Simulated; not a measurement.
## The substitutional impurity Cr_Al in AlP (F-43m) at charge 0

Aim: the structure, spin and electronic states of Cr_Al in AlP (F-43m) with charge 0. The model is a cell of 216 host atoms with 1 Al taken out and 1 Cr put in.

Method: plane-wave PAW DFT, PBE; relaxation and single points of a defect supercell.

## 1. The starting structure

The cell holds 216 atoms: 107 Al, 108 P and 1 Cr. Its edges and angles: a = 16.522 Å, b = 16.522 Å, c = 16.522 Å, α = 90.0°, β = 90.0°, γ = 90.0°. It derives from AlP (space group F-43m). Nearest the centre at fractional (0.500, 0.500, 0.667): Cr116 at 0.00 Å, P118 at 2.38 Å, P112 at 2.38 Å, P109 at 2.38 Å, P119 at 2.38 Å, Al107 at 3.89 Å, Al106 at 3.89 Å, Al113 at 3.89 Å.

Screening for the image-charge correction: ε∞ = 8.12, ε0 = 10.38, from a response run on this crystal (DFPT, PBE) at that run's own cell.

The cell's shortest repeat is 16.5 Å.

Spin is on, and the cell's moment is fixed at 3 μB.

## 2. Geometry, PBE

Each atom starts 0.05 Å or so off its site in a random direction: a symmetric start keeps its symmetry, and would miss off-centre moves and Jahn–Teller distortions. Forces are taken at the zone centre alone. The moment is locked at 3 μB to get this spin state; other moments, where tried, are runs of their own.

File q0_M3.relax_smeared/input.yaml:

```yaml
crystal:
  lattice:
    - [16.52167613, 0.0, 0.0]
    - [0.0, 0.0, -16.52167613]
    - [0.0, 16.52167613, 0.0]
  atoms:
    - { symbol: Al, position: [0.0, 0.0, 0.0] }
    - { symbol: Al, position: [0.0, 0.16666667, 0.16666667] }
[... 13 atom lines left out ...]
    - { symbol: P, position: [0.25, 0.25, 0.58333333] }
[... 22 atom lines left out ...]
    - { symbol: P, position: [0.25, 0.41666667, 0.41666667] }
    - { symbol: P, position: [0.25, 0.58333333, 0.58333333] }
[... 3 atom lines left out ...]
    - { symbol: Al, position: [0.16666667, 0.5, 0.66666667] }
[... 2 atom lines left out ...]
    - { symbol: P, position: [0.25, 0.41666667, 0.75] }
    - { symbol: P, position: [0.25, 0.58333333, 0.91666667] }
[... 22 atom lines left out ...]
    - { symbol: P, position: [0.25, 0.75, 0.75] }
[... 14 atom lines left out ...]
    - { symbol: P, position: [0.41666667, 0.25, 0.41666667] }
[... 1 atom line left out ...]
    - { symbol: P, position: [0.58333333, 0.25, 0.58333333] }
[... 3 atom lines left out ...]
    - { symbol: Al, position: [0.5, 0.16666667, 0.66666667] }
[... 1 atom line left out ...]
    - { symbol: P, position: [0.41666667, 0.25, 0.75] }
[... 1 atom line left out ...]
    - { symbol: P, position: [0.58333333, 0.25, 0.91666667] }
[... 3 atom lines left out ...]
    - { symbol: Al, position: [0.5, 0.5, 0.0] }
[... 5 atom lines left out ...]
    - { symbol: Al, position: [0.33333333, 0.5, 0.5] }
    - { symbol: Al, position: [0.5, 0.33333333, 0.5] }
    - { symbol: Al, position: [0.5, 0.5, 0.33333333] }
    - { symbol: P, position: [0.41666667, 0.41666667, 0.58333333] }
    - { symbol: P, position: [0.41666667, 0.58333333, 0.41666667] }
    - { symbol: P, position: [0.58333333, 0.41666667, 0.41666667] }
    - { symbol: P, position: [0.58333333, 0.58333333, 0.58333333] }
    - { symbol: Al, position: [0.33333333, 0.33333333, 0.66666667] }
    - { symbol: Al, position: [0.33333333, 0.5, 0.83333333] }
    - { symbol: Al, position: [0.5, 0.33333333, 0.83333333] }
    - { symbol: Cr, position: [0.5, 0.5, 0.66666667], spin: 3.0 }
    - { symbol: P, position: [0.41666667, 0.41666667, 0.91666667] }
    - { symbol: P, position: [0.41666667, 0.58333333, 0.75] }
    - { symbol: P, position: [0.58333333, 0.41666667, 0.75] }
    - { symbol: P, position: [0.58333333, 0.58333333, 0.91666667] }
[... 10 atom lines left out ...]
    - { symbol: Al, position: [0.5, 0.66666667, 0.5] }
[... 1 atom line left out ...]
    - { symbol: P, position: [0.41666667, 0.75, 0.58333333] }
[... 1 atom line left out ...]
    - { symbol: P, position: [0.58333333, 0.75, 0.41666667] }
[... 1 atom line left out ...]
    - { symbol: Al, position: [0.33333333, 0.66666667, 0.66666667] }
[... 1 atom line left out ...]
    - { symbol: Al, position: [0.5, 0.66666667, 0.83333333] }
    - { symbol: Al, position: [0.5, 0.83333333, 0.66666667] }
    - { symbol: P, position: [0.41666667, 0.75, 0.91666667] }
[... 1 atom line left out ...]
    - { symbol: P, position: [0.58333333, 0.75, 0.75] }
[... 22 atom lines left out ...]
    - { symbol: P, position: [0.75, 0.25, 0.75] }
[... 11 atom lines left out ...]
    - { symbol: Al, position: [0.66666667, 0.5, 0.5] }
[... 2 atom lines left out ...]
    - { symbol: P, position: [0.75, 0.41666667, 0.58333333] }
    - { symbol: P, position: [0.75, 0.58333333, 0.41666667] }
[... 2 atom lines left out ...]
    - { symbol: Al, position: [0.66666667, 0.33333333, 0.66666667] }
    - { symbol: Al, position: [0.66666667, 0.5, 0.83333333] }
[... 1 atom line left out ...]
    - { symbol: Al, position: [0.83333333, 0.5, 0.66666667] }
[... 1 atom line left out ...]
    - { symbol: P, position: [0.75, 0.58333333, 0.75] }
[... 18 atom lines left out ...]
    - { symbol: Al, position: [0.66666667, 0.66666667, 0.66666667] }
[... 6 atom lines left out ...]
    - { symbol: P, position: [0.91666667, 0.91666667, 0.91666667] }
  host:
    repeats: [3, 3, 3]
    atoms:
      - { symbol: Al, position: [0.0, 0.0, 0.0] }
      - { symbol: Al, position: [0.0, 0.5, 0.5] }
      # ... 6 more atoms of the perfect host
basis:
  ecutwfc: 420
  xc_grid: 2
hamiltonian:
  xc: pbe
kpoints:
  mp_grid: { grid: [1, 1, 1] }
magnetization:
  spin_polarized: true
  initial_magnetization: 3
  spin_locking: { lock_magnetization: hard }
scf:
  occupations: { method: fermi_dirac, width: 0.01 }
  max_iter: 80
output:
  forces: true
  charged_corrections:
    epsilon: 8.12
    static_epsilon: 10.38
    defect_position: [0.5, 0.5, 0.666667]
relax:
  f_tol: 0.01
  max_steps: 80
  random_displacement: { amplitude: 0.05, seed: 7 }
checkpoint:
  write: "../q0_M3.relax_smeared.run"
  compress: false
  write_wavefunctions: true
  write_every: 100000
```

The run is started by

```
dft run input.yaml --threads 4 --pin off --max-ram 18841MiB --backend cpu --events-out ev --progress --plain --runs-dir out
```

Numbers of over 12 decimals in the logs are rounded to 6 here.

What it wrote:

```text
[... repeated set-up lines and file paths are left out, and long positions are rounded to six places ...]
Engine: dft, aarch64-unknown-linux-gnu
Pseudopotentials: kind: paw
Pseudopotential: Al, paw, valence charge 3, recommended cutoff 420 eV (normal), Al.paw
Pseudopotential: P, paw, valence charge 5, recommended cutoff 420 eV (normal), P.paw
Pseudopotential: Cr, paw, valence charge 14, recommended cutoff 420 eV (normal), Cr.paw
Functional definition: PBE
  parameter kappa = 0.804
  parameter beta = 0.066725
  exchange = pbe_x(kappa = kappa, mu = beta*pi^2/3)
  correlation = pbe_c(beta = beta)
Crystal: 216 atoms, lattice volume = 4509.852 Å³
Basis set: ecut = 420 eV, 88327 PW (Γ), exchange–correlation on 240×240×240 points (8 copies of the dense FFT grid, shifted against one another)
Bands: 655, of which v1, the nominal top of the filled ones, is band 438 counted from 1 (437 counted from 0)
Symmetry: 1 space group operations
k-points: 1
Non-local potential: Al, projectors of the file, l = 0: 2, l = 1: 2, l = 2: 1
Non-local potential: P, projectors of the file, l = 0: 2, l = 1: 2, l = 2: 2
Non-local potential: Cr, projectors of the file, l = 0: 3, l = 1: 2, l = 2: 3, l = 3: 1
PAW form: soft (Blöchl's): semilocal exchange-correlation on the pseudo side does not see the compensation charge
PAW one-centre angular grid: Al, 110 points (default); XC on 64 Gauss nodes
PAW one-centre angular grid: P, 110 points (default); XC on 64 Gauss nodes
PAW one-centre angular grid: Cr, 590 points (default); XC on 64 Gauss nodes
Initial density: superposition of atomic densities (chi_scale 0.1, normalization cell)
Starting moments: Σ|m| = 3 μB on 1 of 216 sites
Initial wavefunctions: pseudopotential atomic-orbital guess
Functional: x = pbe(κ = 0.804, μ = 0.219515), c = pbe(β = 0.066725)
SCF iter   1: F=—  HF=-142674.297566 eV  |F-HF|=—  |Δ(HF+E_count)|=         —  Δρ=3.39e-2 (↑3.39e-2 ↓2.37e-2)  dr2=2.05e2  dr2_m=4.73e0  M=3.000 μB ∫|m|=3.190 μB  β_m=0.30  ethr=3.10e-3  ⟨swp⟩=9.0  Hψ=7298  notcnv=0  defer=166
preconditioner: auto → Kerker (q_TF=auto, 2.076 Å⁻¹)  [metal: Δε(μ)=0.006 eV  Ē_g=8.651 eV  σ=0.010 eV  W_gap=0.14  n_scr=690 (ndim 8)  ℏωp=16.3 eV  f_vac=0.000  D(μ)=97.91/eV (n_scr^D=618)]
spin=Collinear: Kerker preconditioning applied to the charge; magnetization (m = ρ↑ − ρ↓) channel mixes plain (no charge-response kernel on spin).
SCF iter   2: F=—  HF=-142655.803696 eV  |F-HF|=—  |Δ(HF+E_count)|=    1.85e1  Δρ=2.28e-2 (↑2.28e-2 ↓2.26e-2)  dr2=1.31e2  dr2_m=4.09e-2  M=3.000 μB ∫|m|=3.426 μB  β_m=0.34  ethr=3.10e-3  ⟨swp⟩=4.0  Hψ=2803  notcnv=0  defer=419
SCF iter   3: F=—  HF=-142652.505351 eV  |F-HF|=—  |Δ(HF+E_count)|=    3.30e0  Δρ=3.36e-2 (↑3.36e-2 ↓1.48e-2)  dr2=1.79e2  dr2_m=5.55e0  M=3.000 μB ∫|m|=3.156 μB  β_m=0.16  ethr=3.10e-3  ⟨swp⟩=4.0  Hψ=2421  notcnv=0  defer=417
SCF iter   4: F=—  HF=-142635.707932 eV  |F-HF|=—  |Δ(HF+E_count)|=    1.68e1  Δρ=9.58e-3 (↑8.59e-3 ↓9.58e-3)  dr2=1.90e1  dr2_m=1.45e-1  M=3.000 μB ∫|m|=3.297 μB  β_m=0.26  ethr=3.10e-3  ⟨swp⟩=5.5  Hψ=3637  notcnv=0  defer=424
SCF iter   5: F=—  HF=-142633.425222 eV  |F-HF|=—  |Δ(HF+E_count)|=    2.28e0  Δρ=5.41e-3 (↑5.41e-3 ↓4.74e-3)  dr2=1.81e0  dr2_m=6.05e-1  M=3.000 μB ∫|m|=3.426 μB  β_m=0.61  ethr=2.17e-3  ⟨swp⟩=4.0  Hψ=1904  notcnv=0  defer=419
SCF iter   6: F=—  HF=-142634.166880 eV  |F-HF|=—  |Δ(HF+E_count)|=   7.42e-1  Δρ=4.40e-3 (↑4.40e-3 ↓1.07e-3)  dr2=2.00e0  dr2_m=1.28e-1  M=3.000 μB ∫|m|=3.676 μB  β_m=0.60  ethr=2.07e-4  ⟨swp⟩=4.5  Hψ=2471  notcnv=0  defer=417
SCF iter   7: F=—  HF=-142634.101468 eV  |F-HF|=—  |Δ(HF+E_count)|=   6.54e-2  Δρ=1.31e-3 (↑1.31e-3 ↓5.16e-4)  dr2=1.66e-1  dr2_m=2.45e-2  M=3.000 μB ∫|m|=3.694 μB  β_m=0.71  ethr=2.07e-4  ⟨swp⟩=3.5  Hψ=1799  notcnv=0  defer=417
SCF iter   8: F=—  HF=-142634.115914 eV  |F-HF|=—  |Δ(HF+E_count)|=   1.44e-2  Δρ=7.58e-4 (↑4.83e-4 ↓7.58e-4)  dr2=4.12e-2  dr2_m=7.42e-3  M=3.000 μB ∫|m|=3.689 μB  β_m=0.86  ethr=1.90e-5  ⟨swp⟩=4.0  Hψ=2421  notcnv=0  defer=417
SCF iter   9: F=—  HF=-142634.121650 eV  |F-HF|=—  |Δ(HF+E_count)|=   5.74e-3  Δρ=6.17e-4 (↑2.54e-4 ↓6.17e-4)  dr2=2.74e-2  dr2_m=3.93e-3  M=3.000 μB ∫|m|=3.702 μB  β_m=0.88  ethr=4.71e-6  ⟨swp⟩=4.0  Hψ=1800  notcnv=0  defer=417
SCF iter  10: F=—  HF=-142634.121142 eV  |F-HF|=—  |Δ(HF+E_count)|=   5.08e-4  Δρ=3.94e-4 (↑1.94e-4 ↓3.94e-4)  dr2=7.01e-3  dr2_m=2.58e-3  M=3.000 μB ∫|m|=3.718 μB  β_m=0.94  ethr=3.13e-6  ⟨swp⟩=3.0  Hψ=1784  notcnv=0  defer=417
SCF iter  11: F=—  HF=-142634.121992 eV  |F-HF|=—  |Δ(HF+E_count)|=   8.50e-4  Δρ=2.05e-4 (↑2.05e-4 ↓6.49e-5)  dr2=2.97e-3  dr2_m=7.03e-4  M=3.000 μB ∫|m|=3.750 μB  β_m=0.96  ethr=8.02e-7  ⟨swp⟩=3.0  Hψ=1789  notcnv=0  defer=417
SCF iter  12: F=—  HF=-142634.121975 eV  |F-HF|=—  |Δ(HF+E_count)|=   1.78e-5  Δρ=6.62e-5 (↑6.62e-5 ↓2.90e-5)  dr2=5.04e-4  dr2_m=2.72e-5  M=3.000 μB ∫|m|=3.759 μB  β_m=0.86  ethr=3.39e-7  ⟨swp⟩=3.5  Hψ=1792  notcnv=0  defer=417
SCF iter  13: F=—  HF=-142634.122089 eV  |F-HF|=—  |Δ(HF+E_count)|=   1.15e-4  Δρ=2.08e-5 (↑2.08e-5 ↓8.05e-6)  dr2=3.47e-5  dr2_m=3.14e-6  M=3.000 μB ∫|m|=3.761 μB  β_m=0.85  ethr=5.76e-8  ⟨swp⟩=2.0  Hψ=1989  notcnv=0  defer=417
SCF iter  14: F=—  HF=-142634.122095 eV  |F-HF|=—  |Δ(HF+E_count)|=   5.65e-6  Δρ=7.10e-6 (↑7.10e-6 ↓2.49e-6)  dr2=3.87e-6  dr2_m=4.89e-7  M=3.000 μB ∫|m|=3.761 μB  β_m=0.81  ethr=3.97e-9  ⟨swp⟩=2.5  Hψ=1776  notcnv=0  defer=417
SCF iter  15: F=-142634.122095 eV  HF=-142634.122095 eV  |F-HF|=2.17e-8  |Δ(HF+E_count)|=   2.27e-7  Δρ=2.93e-6 (↑2.93e-6 ↓1.21e-6)  dr2=3.84e-7  dr2_m=1.13e-7  M=3.000 μB ∫|m|=3.761 μB  ethr=2.86e-10  ⟨swp⟩=4.0  Hψ=3269  notcnv=0
SCF 1 converged in 15 iterations: F = -142634.122095 eV  dr2 = 3.84e-7
  greatest PAW one-centre occupation: 1.000 electrons in one spin orbital (limit 2), on the Cr atom at site 115 (counted from 0), in its partial waves of l = 0
relax step   1: F+E_penalty+E_count = -142634.12209515 eV  Δ(F+E_penalty+E_count) = +0.000e0 eV  max|allowed force component| = 9.899e-1 eV/Å  Δτ_max = 0.0000 Å  (15 SCF iters, dr2 threshold 2.50e-6 eV, accepted)
[... the SCF cycles and remarks between the steps are left out from here to the last step ...]
relax step   2: F+E_penalty+E_count = -142636.73643572 eV  Δ(F+E_penalty+E_count) = -2.614e0 eV  max|allowed force component| = 3.452e-1 eV/Å  Δτ_max = 0.0879 Å  (7 SCF iters, dr2 threshold 6.12e-5 eV, accepted)
relax step   3: F+E_penalty+E_count = -142636.86503618 eV  Δ(F+E_penalty+E_count) = -1.286e-1 eV  max|allowed force component| = 5.925e-1 eV/Å  Δτ_max = 0.2000 Å  (7 SCF iters, dr2 threshold 7.45e-6 eV, accepted)
relax step   4: F+E_penalty+E_count = -142637.02451494 eV  Δ(F+E_penalty+E_count) = -1.595e-1 eV  max|allowed force component| = 6.075e-2 eV/Å  Δτ_max = 0.1687 Å  (6 SCF iters, dr2 threshold 4.27e-5 eV, accepted)
relax step   5: F+E_penalty+E_count = -142637.02936704 eV  Δ(F+E_penalty+E_count) = -4.852e-3 eV  max|allowed force component| = 2.592e-2 eV/Å  Δτ_max = 0.0150 Å  (7 SCF iters, dr2 threshold 2.31e-7 eV, accepted)
SCF iter   1: F=—  HF=-142637.029627 eV  |F-HF|=—  |Δ(HF+E_count)|=         —  Δρ=4.74e-5 (↑4.74e-5 ↓4.68e-5)  dr2=4.73e-4  dr2_m=2.28e-5  M=3.000 μB ∫|m|=3.725 μB  β_m=0.30  ethr=3.51e-7  ⟨swp⟩=5.0  Hψ=3469  notcnv=0  defer=417
SCF iter   2: F=—  HF=-142637.029616 eV  |F-HF|=—  |Δ(HF+E_count)|=   1.10e-5  Δρ=5.69e-5 (↑5.69e-5 ↓2.63e-5)  dr2=2.30e-4  dr2_m=2.83e-5  M=3.000 μB ∫|m|=3.722 μB  β_m=0.32  ethr=5.41e-8  ⟨swp⟩=2.5  Hψ=2345  notcnv=0  defer=417
SCF iter   3: F=—  HF=-142637.029606 eV  |F-HF|=—  |Δ(HF+E_count)|=   1.01e-5  Δρ=2.85e-5 (↑2.77e-5 ↓2.85e-5)  dr2=1.68e-4  dr2_m=6.39e-6  M=3.000 μB ∫|m|=3.724 μB  β_m=0.33  ethr=2.63e-8  ⟨swp⟩=2.0  Hψ=1775  notcnv=0  defer=417
SCF iter   4: F=—  HF=-142637.029598 eV  |F-HF|=—  |Δ(HF+E_count)|=   7.70e-6  Δρ=6.58e-6 (↑6.58e-6 ↓4.63e-6)  dr2=5.97e-6  dr2_m=5.11e-7  M=3.000 μB ∫|m|=3.722 μB  β_m=0.55  ethr=1.91e-8  ⟨swp⟩=2.5  Hψ=1769  notcnv=0  defer=417
SCF iter   5: F=—  HF=-142637.029757 eV  |F-HF|=—  |Δ(HF+E_count)|=   1.59e-4  Δρ=1.87e-6 (↑1.87e-6 ↓1.64e-6)  dr2=1.94e-7  dr2_m=8.10e-8  M=3.000 μB ∫|m|=3.722 μB  β_m=0.75  ethr=6.83e-10  ⟨swp⟩=3.0  Hψ=1798  notcnv=0  defer=417
iter 6 did not close the SCF: its close was put off for a magnetic moment that had not settled (scf_convergence_deferred on its scf_iter line)
SCF iter   6: F=-142637.029758 eV  HF=-142637.029758 eV  |F-HF|=1.50e-8  |Δ(HF+E_count)|=   1.60e-7  Δρ=1.15e-6 (↑1.15e-6 ↓4.34e-7)  dr2=5.96e-8  dr2_m=2.02e-8  M=3.000 μB ∫|m|=3.722 μB  β_m=0.88  ethr=1.14e-11  ⟨swp⟩=4.5  Hψ=3544  notcnv=0
SCF iter   7: F=-142637.029758 eV  HF=-142637.029758 eV  |F-HF|=7.95e-9  |Δ(HF+E_count)|=   3.31e-8  Δρ=2.73e-7 (↑2.73e-7 ↓1.20e-7)  dr2=1.08e-8  dr2_m=8.92e-10  M=3.000 μB ∫|m|=3.722 μB  ethr=6.81e-12  ⟨swp⟩=2.0  Hψ=3340  notcnv=0
SCF 6 converged in 7 iterations: F = -142637.029758 eV  dr2 = 1.08e-8
relax step   6: F+E_penalty+E_count = -142637.02975764 eV  Δ(F+E_penalty+E_count) = -3.906e-4 eV  max|allowed force component| = 6.667e-3 eV/Å  Δτ_max = 0.0038 Å  (7 SCF iters, accepted)
NSCF: frozen V_eff on 1 k-points
the band table was solved once a step of the walk had ended and its energy, with any forces and stress, was formed, with the checks that follow a solve (5986 applications of the Hamiltonian). They found nothing against the state; [...]
SCF converged after 7 iterations
Stability checked in part: among states of this total moment the steps that led to this state did not find it unstable. No probe was made; neither looks for a lower state of another moment (fixed_total_moment; see scf.lower_state_search)
Magnetization: 3.0000 μB (439.0000 up, 436.0000 down)
Absolute magnetization: 3.7270 μB (∫|ρ↑−ρ↓|, with the PAW one-centre terms)
Spin contamination: 0.1527 ħ² per cell (⟨S²⟩ above its minimum at these occupations)
Per-site moments (μB) at R_I (Å): [(-7.388310867984821e-6, 0.983542), (-7.98731873388818e-6, 0.983377), (-7.89635883735584e-6, 0.983523), [... 213 left out ...]
Free energy (F): -142637.029758 eV
Harris-Foulkes:  -142637.029758 eV  (|F-HF|=7.95e-9)
Internal energy: -142637.029756 eV  (E = F + TS)
E sigma→0 (E₀):  -142637.029757 eV
Entropy (-TS):   -0.000001 eV (-0.000 meV/atom)
Fermi energy:    5.785561 (↑ 5.785561, ↓ 5.617290) eV
--- Per-component energies (eV) ---
  E_band       = 46.804386
  E_kinetic    = 10377.929093
  E_local      = -12280.366681  (includes V_loc(G=0)·N_el)
  E_nonlocal   = 4869.919736
  E_hartree    = 4186.795331
  E_xc         = -11034.343656
  E_vxc        = -9834.290765  (∫ρ·V_xc dr)
  E_paw        = -112708.619961  (= ΣΔE_a)
  E_vpaw       = -1459.979961  (= ΣTr[D̂ρ^β])
  E_aug_tail   = 0.000480  (compensation charges beyond the density's cutoff)
  E_ewald      = -26048.344098
  E_smearing   = -0.000001  (= −TS)
  E_closure    = -0.000000  (closes the sum)
  Σ components = -142637.029758   (vs F -142637.029758, Δ=0.00e0)
--- Forces (eV/Å), atoms counted from 1 ---
  atom   1  Al    -0.00071742    -0.00055608    -0.00047873
  atom   2  Al     0.00023875     0.00032505    -0.00054912
  [... 104 atoms left out ...]
  atom 107  Al    -0.00006968    -0.00015264     0.00026907
  [... 1 atom left out ...]
  atom 109  P      0.00049437     0.00026431    -0.00169929
  [... 2 atoms left out ...]
  atom 112  P      0.00038535     0.00304063     0.00408589
  [... 3 atoms left out ...]
  atom 116  Cr     0.00070334     0.00175452     0.00142169
  [... 1 atom left out ...]
  atom 118  P     -0.00187153    -0.00068798    -0.00089500
  atom 119  P     -0.00061652    -0.00666649    -0.00280215
  [... 11 atoms left out ...]
  atom 131  Al    -0.00157219     0.00090243    -0.00013422
  [... 46 atoms left out ...]
  atom 178  Al     0.00066843    -0.00036959    -0.00123954
  [... 6 atoms left out ...]
  atom 185  Al     0.00131261     0.00014267    -0.00002494
  [... 23 atoms left out ...]
  atom 209  Al     0.00048507     0.00067531    -0.00176471
  [... 7 atoms left out ...]
  max |Σ_I F_I| component: 6.91e-6 eV/Å
--- Band table (eV) ---
  k-point 0 ↑: bands = ["-67.1380", "-38.5988", "-38.4712", "-38.4387", [... 647 left out ...] "9.9580", "9.9592", "9.9707", "10.0790"]
  k-point 0 ↓: bands = ["-64.3397", "-36.0227", "-35.6318", "-35.5920", [... 647 left out ...] "9.9969", "9.9995", "10.0227", "10.0802"]
--- Relaxed structure (6 steps of the walk, 6 accepted, 0 SCFs on fresh bases) ---
  F+E_penalty+E_count = -142637.02975764 eV   max|allowed force component| = 6.667e-3 eV/Å
  atoms:
    - { symbol: Al, position: [-2.483484466134945e-5, -8.153071212895711e-5, 6.604811738972084e-5] }
    - { symbol: Al, position: [0.000102, 0.166509, 0.166774] }
    [... 104 atoms left out ...]
    - { symbol: Al, position: [0.500939, 0.334954, 0.500629] }
    [... 1 atom left out ...]
    - { symbol: P, position: [0.419715, 0.419273, 0.586116] }
    [... 2 atoms left out ...]
    - { symbol: P, position: [0.586030, 0.580048, 0.580412] }
    [... 3 atoms left out ...]
    - { symbol: Cr, position: [0.500239, 0.505454, 0.666660] }
    [... 1 atom left out ...]
    - { symbol: P, position: [0.414322, 0.579738, 0.752978] }
    - { symbol: P, position: [0.580380, 0.419256, 0.747611] }
    [... 11 atoms left out ...]
    - { symbol: Al, position: [0.500936, 0.665497, 0.499968] }
    [... 46 atoms left out ...]
    - { symbol: Al, position: [0.669484, 0.499491, 0.497236] }
    [... 6 atoms left out ...]
    - { symbol: Al, position: [0.665920, 0.335110, 0.666011] }
    [... 23 atoms left out ...]
    - { symbol: Al, position: [0.666578, 0.665303, 0.665871] }
    [... 7 atoms left out ...]
```

The job ended after 21 min (4 threads of Arm Neoverse V1, shared host; peak memory 14 GiB; 84 min of CPU time).

Step by step:

```csv
step,energy less that of the first step (eV),largest force component (eV/Å)
1,0.0000,0.9899
2,-2.6143,0.3452
3,-2.7429,0.5925
4,-2.9024,0.0608
5,-2.9073,0.0259
6,-2.9077,0.0067
```

The atoms that moved most (Å, from the sites as typed, ahead of the random displacement, the mean shift of all atoms taken out):

```csv
atom,dx,dy,dz,length
Cr116,0.002,-0.002,-0.091,0.091
P118,-0.041,0.047,0.059,0.086
P112,0.043,-0.050,0.053,0.085
P109,0.049,0.044,-0.044,0.079
P119,-0.051,-0.041,-0.044,0.079
Al178,0.045,-0.047,0.008,0.066
Al114,-0.045,0.047,0.009,0.066
P182,0.031,-0.031,-0.005,0.044
```

The largest force component ends at 0.0067 eV/Å, within the tolerance of 0.01 eV/Å. The energy fell by 2.91 eV, counted from the randomly displaced start.

Neighbours of Cr116 at the end:

```csv
atom,distance (Å)
P118,2.357
P112,2.358
P109,2.360
P119,2.360
Al209,3.811
Al137,3.812
Al131,3.818
Al139,3.818
Al186,3.873
Al106,3.874
```

[end of part 1 of 2]

[Logs are printed without paths, hosts, clocks, repeated set-up lines and the standing remarks that a program may print on its own settings, such as how far it seeks lower states.]

[Hosts, paths, dates, database ids (printed as entryN), source tags and the programs' standing remarks are cut or masked in the printed files.]

[A defect's name tells the site on which it was built; relaxed atoms can leave that site.]

[For some hosts the program warned that the k-mesh of the response run may be too coarse for force constants and the static dielectric constant; such warnings are not shown here.]
